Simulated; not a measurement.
# TlCl: what the settings do to the optical spectrum

Settings are changed, step by step, from a base run on TlCl. The cell comes from an older database entry, whose edges can differ from later determinations, mostly by under a per cent.

Main program and level: unnamed code; DFT, LDA, plane-wave PAW, default files, scalar-relativistic, independent-particle optical response without local fields.

The database entry behind the starting cell differs from later determinations by our own check (0.1 to 0.3 % short, probably kX units), so it need not match the best structure at ambient conditions.

## (1) Set-up

It takes space group Pm-3m (No. 221, cubic). Conventional cell: a = 3.834 Å, b = 3.834 Å, c = 3.834 Å, α = 90.00°, β = 90.00°, γ = 90.00°. Nearest to Tl lie 8 Cl at 3.32 Å. Nearest to Cl lie 8 Tl at 3.32 Å. Farther neighbours and most contacts between anions are not listed.

## (2) Spectrum

The spectrum is a sum over vertical transitions between filled and empty bands at the fixed density, so many empty bands are needed.

Input file input.yaml:

```yaml
crystal:
  lattice:
    - [3.834, 0.0, 0.0]
    - [0.0, 3.834, 0.0]
    - [0.0, 0.0, 3.834]
  atoms:
    - { symbol: Tl, position: [0.0, 0.0, 0.0] }
    - { symbol: Cl, position: [0.5, 0.5, 0.5] }
kpoints:
  mp_grid: { grid: [6, 6, 6] }
scf:
  occupations: { method: fixed }
hamiltonian:
  xc: lda
  pseudopotentials: { kind: paw }
output:
  optics:
    e_range: [0, 14]
    de: 0.05
    sigma: 0.1
    nscf_kmesh: { grid: [6, 6, 6] }
    bands: { spectra_wanted_up_to: 14 }
```

Launch:

```
$ dft run input.yaml --threads 4 --pin off --max-ram 8192MiB --backend cpu --events-out ev --progress --plain --runs-dir out
```

Numbers of over 12 decimals in the logs are rounded to 6 here.

Log:

```text
[...]
Crystal: 2 atoms, lattice volume = 56.358 Å³
Basis set: ecut = 420 eV, 1141 PW (Γ)
Bands: 14, of which v1, the nominal top of the filled ones, is band 10 counted from 1 (9 counted from 0)
[...]
Space group: Pm-3m (ITA 221), of the structure as read, at distance tolerance 3.8e-5 Å
k-points: 20 of 216
[...]
preconditioner: auto → none  [insulator: Δε(μ)=1.728 eV  Ē_g=13.156 eV  n_scr=6 (ndim 8)  ℏωp=22.1 eV  f_vac=0.000  ε∞_Penn≈3.8]
[...]
SCF 1 converged in 8 iterations: F = -12192.388104 eV  dr2 = 2.59e-12
[...]
SCF converged after 8 iterations
Free energy (F): -12192.388104 eV
[...]
Fermi energy:    4.875179 eV
[...]
(head of the table of spectra)
# eps_inf(xx yy zz) = 6.274706 6.274706 6.274706
# eps_inf_bands = all
# eps_inf_summed_bands(xx yy zz) = 6.154983 6.154983 6.154983
# eps_inf_completed(xx yy zz) = 6.274706 6.274706 6.274706
# k_sum = mesh_cells
# eps2_relative_error = 0.0014
# eps_inf_relative_error = 0.0039
# f_sum_n_eff(xx yy zz) = 14.098008 14.098008 14.098008 of n_electrons = 20.000000
# f_sum_n_eff_momentum_only(xx yy zz) = 13.029382 13.029382 13.029382
# n_bands = 29
# n_bands_set_by = photon_energy
# valid_up_to_ev = 22.608062
# evaluated_top_ev = 40.300000
# all_electron_strengths = true
# band_completion = completed
# lanczos_steps = 7
# wanted_up_to_ev = 14.000000
# change_inside_cells = 0.0008 (estimated)
```

Run time: 7.7 s. Hardware: 4 threads of Intel Xeon at 2.50GHz (Skylake/Cascade Lake), shared host; peak memory 0.5 GiB.

Read-outs, printed or worked out from the files:

```
electronic dielectric constant ε∞, mean over x, y and z (by symmetry where fewer were run)                                                          : 6.275
absorption onset, first axis (α over 10⁴ cm⁻¹, or the direct gap if that lies higher)                                                               : 1.891 eV
main peak of Im epsilon, first axis                                                                                                                 : 4.940 eV
photocurrent from vertical transitions in a film 500 nm thick on a perfect mirror (two passes), AM1.5G, no front reflection, all carriers collected : 16.73 mA/cm²
least direct gap on the mesh                                                                                                                        : 1.863 eV
bands summed                                                                                                                                        : 29
spectra valid up to                                                                                                                                 : 22.61 eV
program's estimate of the k-sum error in Im epsilon                                                                                                 : 0.14 %
electrons in the f-sum                                                                                                                              : 14.10
```

Im ε, any direction against photon energy; read off at these points:

| photon energy (eV) | Im ε, any direction |
| --- | --- |
| 1.50 | 0 |
| 2.00 | 0.612 |
| 2.50 | 1.09 |
| 3.00 | 2.00 |
| 3.50 | 3.37 |
| 4.00 | 4.61 |
| 4.50 | 8.98 |
| 5.00 | 14.6 |
| 5.50 | 8.16 |
| 6.00 | 6.56 |
| 6.50 | 3.96 |
| 7.00 | 3.85 |
| 7.50 | 4.09 |
| 8.00 | 3.49 |
| 8.50 | 2.60 |
| 9.00 | 1.09 |
| 9.50 | 2.18 |
| 10.00 | 2.92 |
| 10.15 | 3.24 |
| 10.50 | 2.28 |
| 11.00 | 1.47 |
| 11.50 | 1.19 |
| 12.00 | 1.13 |
| 12.50 | 1.86 |
| 13.00 | 1.79 |
| 13.50 | 1.82 |
| 14.00 | 1.69 |

The most distinct maxima of the Im ε, any direction lie at 4.95 and 10.15 eV, the highest at 4.95 eV. 

## (3) Scissors of 0.4 eV

The gap is opened by hand; the transitions move up and the static response falls.

Edit input.yaml of step 2 so:

```diff
@@ -20,2 +20,3 @@
     sigma: 0.1
+    scissors: 0.4
     nscf_kmesh: { grid: [6, 6, 6] }
```

Log:

```text
[...]
Crystal: 2 atoms, lattice volume = 56.358 Å³
Basis set: ecut = 420 eV, 1141 PW (Γ)
Bands: 14, of which v1, the nominal top of the filled ones, is band 10 counted from 1 (9 counted from 0)
[...]
k-points: 20 of 216
[...]
SCF 1 converged in 8 iterations: F = -12192.388104 eV  dr2 = 2.59e-12
[...]
SCF converged after 8 iterations
Free energy (F): -12192.388104 eV
[...]
Fermi energy:    4.875179 eV
[...]
(head of the table of spectra)
# eps_inf(xx yy zz) = 5.911027 5.911027 5.911027
# eps_inf_bands = all
# eps_inf_summed_bands(xx yy zz) = 5.785014 5.785014 5.785014
# eps_inf_completed(xx yy zz) = 5.911027 5.911027 5.911027
# k_sum = mesh_cells
# eps2_relative_error = 0.0014
# eps_inf_relative_error = 0.0041
# f_sum_n_eff(xx yy zz) = 13.774718 13.774718 13.774718 of n_electrons = 20.000000
# f_sum_n_eff_momentum_only(xx yy zz) = 12.817567 12.817567 12.817567
# n_bands = 28
# n_bands_set_by = photon_energy
# valid_up_to_ev = 22.464883
# evaluated_top_ev = 38.850000
# all_electron_strengths = true
# band_completion = completed
# lanczos_steps = 7
# wanted_up_to_ev = 14.000000
# change_inside_cells = 0.0011 (estimated)
```

It took 7.9 s on 4 threads; peak memory 0.49 GiB; 24 s of CPU time.

This step gave:

- electronic dielectric constant ε∞, mean over x, y and z (by symmetry where fewer were run): 5.911
- absorption onset, first axis (α over 10⁴ cm⁻¹, or the direct gap if that lies higher): 2.274 eV
- main peak of Im epsilon, first axis: 5.340 eV
- photocurrent from vertical transitions in a film 500 nm thick on a perfect mirror (two passes), AM1.5G, no front reflection, all carriers collected: 9.032 mA/cm²
- least direct gap on the mesh: 2.263 eV
- bands summed: 28
- spectra valid up to: 22.46 eV
- electrons in the f-sum: 13.77

The runs together. Im ε against photon energy; read off at these points:

| photon energy (eV) | base run | scissors of 0.4 eV |
| --- | --- | --- |
| 1.50 | 0 | 0 |
| 2.00 | 0.612 | 2.0e-5 |
| 2.50 | 1.09 | 0.776 |
| 3.00 | 2.00 | 1.15 |
| 3.50 | 3.37 | 2.41 |
| 4.00 | 4.61 | 3.59 |
| 4.50 | 8.98 | 5.00 |
| 5.00 | 14.6 | 10.3 |
| 5.35 | 10.1 | 15.0 |
| 5.50 | 8.16 | 13.8 |
| 6.00 | 6.56 | 7.46 |
| 6.50 | 3.96 | 6.67 |
| 7.00 | 3.85 | 3.65 |
| 7.50 | 4.09 | 4.17 |
| 8.00 | 3.49 | 3.95 |
| 8.50 | 2.60 | 3.53 |
| 9.00 | 1.09 | 1.80 |
| 9.50 | 2.18 | 1.21 |
| 10.00 | 2.92 | 2.44 |
| 10.15 | 3.24 | 2.61 |
| 10.50 | 2.28 | 3.19 |
| 11.00 | 1.47 | 2.03 |
| 11.50 | 1.19 | 1.38 |
| 12.00 | 1.13 | 1.18 |
| 12.50 | 1.86 | 1.07 |
| 13.00 | 1.79 | 1.90 |
| 13.50 | 1.82 | 1.74 |
| 14.00 | 1.69 | 1.69 |

ε∞ goes from 6.27 to 5.91, the least direct gap goes from 1.86 to 2.26 eV, the onset goes from 1.89 to 2.27 eV and the main peak goes from 4.94 to 5.34 eV, at about the same cost.

## (4) Scissors of 0.8 eV

A scissors shift moves all empty bands up rigidly, as a cheap stand-in for the quasiparticle correction.

Edit input.yaml of step 3 so:

```diff
@@ -20,3 +20,3 @@
     sigma: 0.1
-    scissors: 0.4
+    scissors: 0.8
     nscf_kmesh: { grid: [6, 6, 6] }
```

Log:

```text
[...]
Crystal: 2 atoms, lattice volume = 56.358 Å³
Basis set: ecut = 420 eV, 1141 PW (Γ)
Bands: 14, of which v1, the nominal top of the filled ones, is band 10 counted from 1 (9 counted from 0)
[...]
k-points: 20 of 216
[...]
SCF 1 converged in 8 iterations: F = -12192.388104 eV  dr2 = 2.59e-12
[...]
SCF converged after 8 iterations
Free energy (F): -12192.388104 eV
[...]
Fermi energy:    4.875179 eV
[...]
(head of the table of spectra)
# eps_inf(xx yy zz) = 5.600361 5.600361 5.600361
# eps_inf_bands = all
# eps_inf_summed_bands(xx yy zz) = 5.465824 5.465824 5.465824
# eps_inf_completed(xx yy zz) = 5.600361 5.600361 5.600361
# k_sum = mesh_cells
# eps2_relative_error = 0.0014
# eps_inf_relative_error = 0.0041
# f_sum_n_eff(xx yy zz) = 13.309661 13.309661 13.309661 of n_electrons = 20.000000
# f_sum_n_eff_momentum_only(xx yy zz) = 12.520933 12.520933 12.520933
# n_bands = 27
# n_bands_set_by = photon_energy
# valid_up_to_ev = 21.912527
# evaluated_top_ev = 38.700000
# all_electron_strengths = true
# band_completion = completed
# lanczos_steps = 7
# wanted_up_to_ev = 14.000000
# change_inside_cells = 0.0008 (estimated)
```

Elapsed: 7.9 s, on 4 threads; peak memory 0.48 GiB; 24 s of CPU time.

This step gave:

* electronic dielectric constant ε∞, mean over x, y and z (by symmetry where fewer were run): 5.600
* absorption onset, first axis (α over 10⁴ cm⁻¹, or the direct gap if that lies higher): 2.663 eV
* main peak of Im epsilon, first axis: 5.740 eV
* photocurrent from vertical transitions in a film 500 nm thick on a perfect mirror (two passes), AM1.5G, no front reflection, all carriers collected: 4.152 mA/cm²
* least direct gap on the mesh: 2.663 eV
* bands summed: 27
* spectra valid up to: 21.91 eV
* electrons in the f-sum: 13.31

The runs together. The Im ε by photon energy; read off at these points:

| photon energy (eV) | base run | scissors of 0.8 eV |
| --- | --- | --- |
| 1.500 | 0 | 0 |
| 1.750 | 0.0156 | 0 |
| 2.000 | 0.612 | 0 |
| 2.250 | 0.924 | 0 |
| 2.500 | 1.09 | 0.00264 |
| 2.750 | 1.26 | 0.479 |
| 3.000 | 2.00 | 0.882 |
| 3.250 | 2.82 | 1.06 |
| 3.500 | 3.37 | 1.22 |
| 3.750 | 3.92 | 1.75 |
| 4.000 | 4.61 | 2.69 |
| 4.250 | 6.11 | 3.27 |
| 4.500 | 8.98 | 3.81 |
| 4.750 | 12.4 | 4.46 |
| 4.950 | 15.0 | 5.28 |
| 5.000 | 14.6 | 5.64 |
| 5.250 | 12.3 | 8.41 |
| 5.500 | 8.16 | 11.6 |
| 5.750 | 6.83 | 15.0 |
| 6.000 | 6.56 | 13.3 |
| 6.250 | 5.96 | 8.63 |
| 6.500 | 3.96 | 6.99 |
| 6.750 | 3.46 | 6.55 |
| 7.000 | 3.85 | 6.41 |
| 7.250 | 4.02 | 4.21 |
| 7.500 | 4.09 | 3.50 |
| 7.750 | 3.60 | 3.67 |
| 8.000 | 3.49 | 4.11 |
| 8.250 | 3.52 | 4.07 |
| 8.500 | 2.60 | 3.74 |
| 8.750 | 1.14 | 3.43 |
| 9.000 | 1.09 | 3.56 |
| 9.250 | 1.64 | 2.88 |
| 9.500 | 2.18 | 1.26 |
| 9.750 | 2.61 | 1.05 |
| 10.000 | 2.92 | 1.47 |
| 10.150 | 3.24 | 1.88 |
| 10.250 | 3.12 | 2.06 |
| 10.500 | 2.28 | 2.58 |
| 10.750 | 1.77 | 2.80 |
| 11.000 | 1.47 | 3.20 |
| 11.250 | 1.27 | 2.44 |
| 11.500 | 1.19 | 1.85 |
| 11.750 | 1.12 | 1.53 |
| 12.000 | 1.13 | 1.31 |
| 12.250 | 1.11 | 1.19 |
| 12.500 | 1.86 | 1.15 |
| 12.750 | 1.84 | 1.10 |
| 13.000 | 1.79 | 1.04 |
| 13.250 | 1.82 | 1.72 |
| 13.500 | 1.82 | 1.84 |
| 13.750 | 1.63 | 1.84 |
| 14.000 | 1.69 | 1.79 |

ε∞ goes from 6.27 to 5.60, the least direct gap goes from 1.86 to 2.66 eV, the onset goes from 1.89 to 2.66 eV and the main peak goes from 4.94 to 5.74 eV, at about the same cost.

## (5) Scissors of 1.2 eV

Edit input.yaml of step 4 so:

```diff
@@ -20,3 +20,3 @@
     sigma: 0.1
-    scissors: 0.8
+    scissors: 1.2
     nscf_kmesh: { grid: [6, 6, 6] }
```

Log:

```text
[...]
Crystal: 2 atoms, lattice volume = 56.358 Å³
Basis set: ecut = 420 eV, 1141 PW (Γ)
Bands: 14, of which v1, the nominal top of the filled ones, is band 10 counted from 1 (9 counted from 0)
[...]
k-points: 20 of 216
[...]
SCF 1 converged in 8 iterations: F = -12192.388104 eV  dr2 = 2.59e-12
[...]
SCF converged after 8 iterations
Free energy (F): -12192.388104 eV
[...]
Fermi energy:    4.875179 eV
[...]
(head of the table of spectra)
# eps_inf(xx yy zz) = 5.332758 5.332758 5.332758
# eps_inf_bands = all
# eps_inf_summed_bands(xx yy zz) = 5.199648 5.199648 5.199648
# eps_inf_completed(xx yy zz) = 5.332758 5.332758 5.332758
# k_sum = mesh_cells
# eps2_relative_error = 0.0014
# eps_inf_relative_error = 0.0039
# f_sum_n_eff(xx yy zz) = 13.309661 13.309661 13.309661 of n_electrons = 20.000000
# f_sum_n_eff_momentum_only(xx yy zz) = 12.520933 12.520933 12.520933
# n_bands = 27
# n_bands_set_by = photon_energy
# valid_up_to_ev = 22.312527
# evaluated_top_ev = 39.100000
# all_electron_strengths = true
# band_completion = completed
# lanczos_steps = 8
# wanted_up_to_ev = 14.000000
# change_inside_cells = 0.0008 (estimated)
```

Run time: 7.9 s. Hardware: 4 threads; peak memory 0.49 GiB.

Numbers from this step:

| Property | Result |
| --- | --- |
| electronic dielectric constant ε∞, mean over x, y and z (by symmetry where fewer were run) | 5.333 |
| absorption onset, first axis (α over 10⁴ cm⁻¹, or the direct gap if that lies higher) | 3.063 eV |
| main peak of Im epsilon, first axis | 6.140 eV |
| centre of weight of the strongest loss peak in the window | 10.16 eV |
| photocurrent from vertical transitions in a film 500 nm thick on a perfect mirror (two passes), AM1.5G, no front reflection, all carriers collected | 1.472 mA/cm² |
| least direct gap on the mesh | 3.063 eV |
| spectra valid up to | 22.31 eV |

The runs together. Im ε against photon energy; read off at these points:

| photon energy (eV) | base run | scissors of 1.2 eV |
| --- | --- | --- |
| 1.50 | 0 | 0 |
| 2.00 | 0.612 | 0 |
| 2.50 | 1.09 | 0 |
| 3.00 | 2.00 | 0.0610 |
| 3.50 | 3.37 | 0.959 |
| 4.00 | 4.61 | 1.31 |
| 4.50 | 8.98 | 2.94 |
| 5.00 | 14.6 | 4.04 |
| 5.50 | 8.16 | 6.69 |
| 6.00 | 6.56 | 13.2 |
| 6.15 | 6.64 | 15.0 |
| 6.50 | 3.96 | 11.1 |
| 7.00 | 3.85 | 6.71 |
| 7.50 | 4.09 | 5.43 |
| 8.00 | 3.49 | 3.46 |
| 8.50 | 2.60 | 3.96 |
| 9.00 | 1.09 | 3.47 |
| 9.50 | 2.18 | 3.40 |
| 10.00 | 2.92 | 1.07 |
| 10.15 | 3.24 | 1.05 |
| 10.50 | 2.28 | 1.78 |
| 11.00 | 1.47 | 2.64 |
| 11.50 | 1.19 | 3.00 |
| 12.00 | 1.13 | 1.71 |
| 12.50 | 1.86 | 1.24 |
| 13.00 | 1.79 | 1.09 |
| 13.50 | 1.82 | 1.22 |
| 14.00 | 1.69 | 1.86 |

ε∞ goes from 6.27 to 5.33, the least direct gap goes from 1.86 to 3.06 eV, the onset goes from 1.89 to 3.06 eV and the main peak goes from 4.94 to 6.14 eV, at about the same cost.

## (6) Scissors of 1.6 eV

Edit input.yaml of step 5 so:

```diff
@@ -20,3 +20,3 @@
     sigma: 0.1
-    scissors: 1.2
+    scissors: 1.6
     nscf_kmesh: { grid: [6, 6, 6] }
```

Log:

```text
[...]
Crystal: 2 atoms, lattice volume = 56.358 Å³
Basis set: ecut = 420 eV, 1141 PW (Γ)
Bands: 14, of which v1, the nominal top of the filled ones, is band 10 counted from 1 (9 counted from 0)
[...]
k-points: 20 of 216
[...]
SCF 1 converged in 8 iterations: F = -12192.388104 eV  dr2 = 2.59e-12
[...]
SCF converged after 8 iterations
Free energy (F): -12192.388104 eV
[...]
Fermi energy:    4.875179 eV
[...]
(head of the table of spectra)
# eps_inf(xx yy zz) = 5.099000 5.099000 5.099000
# eps_inf_bands = all
# eps_inf_summed_bands(xx yy zz) = 4.955532 4.955532 4.955532
# eps_inf_completed(xx yy zz) = 5.099000 5.099000 5.099000
# k_sum = mesh_cells
# eps2_relative_error = 0.0014
# eps_inf_relative_error = 0.0039
# f_sum_n_eff(xx yy zz) = 12.868286 12.868286 12.868286 of n_electrons = 20.000000
# f_sum_n_eff_momentum_only(xx yy zz) = 12.187660 12.187660 12.187660
# n_bands = 26
# n_bands_set_by = photon_energy
# valid_up_to_ev = 21.993338
# evaluated_top_ev = 39.050000
# all_electron_strengths = true
# band_completion = completed
# lanczos_steps = 8
# wanted_up_to_ev = 14.000000
# change_inside_cells = 0.0008 (estimated)
```

It took 8.2 s on 4 threads; peak memory 0.48 GiB.

Numbers from this step:

| Quantity | Value |
| --- | --- |
| electronic dielectric constant ε∞, mean over x, y and z (by symmetry where fewer were run) | 5.099 |
| absorption onset, first axis (α over 10⁴ cm⁻¹, or the direct gap if that lies higher) | 3.463 eV |
| main peak of Im epsilon, first axis | 6.540 eV |
| photocurrent from vertical transitions in a film 500 nm thick on a perfect mirror (two passes), AM1.5G, no front reflection, all carriers collected | 0.4759 mA/cm² |
| least direct gap on the mesh | 3.463 eV |
| bands summed | 26 |
| spectra valid up to | 21.99 eV |
| electrons in the f-sum | 12.87 |

(Part 1 of 2 ends here.)

[Logs are printed without paths, hosts, clocks, repeated set-up lines and the standing remarks that a program may print on its own settings, such as how far it seeks lower states.]

[Hosts, paths, dates, database ids (printed as entryN), source tags and the programs' standing remarks are cut or masked in the printed files.]
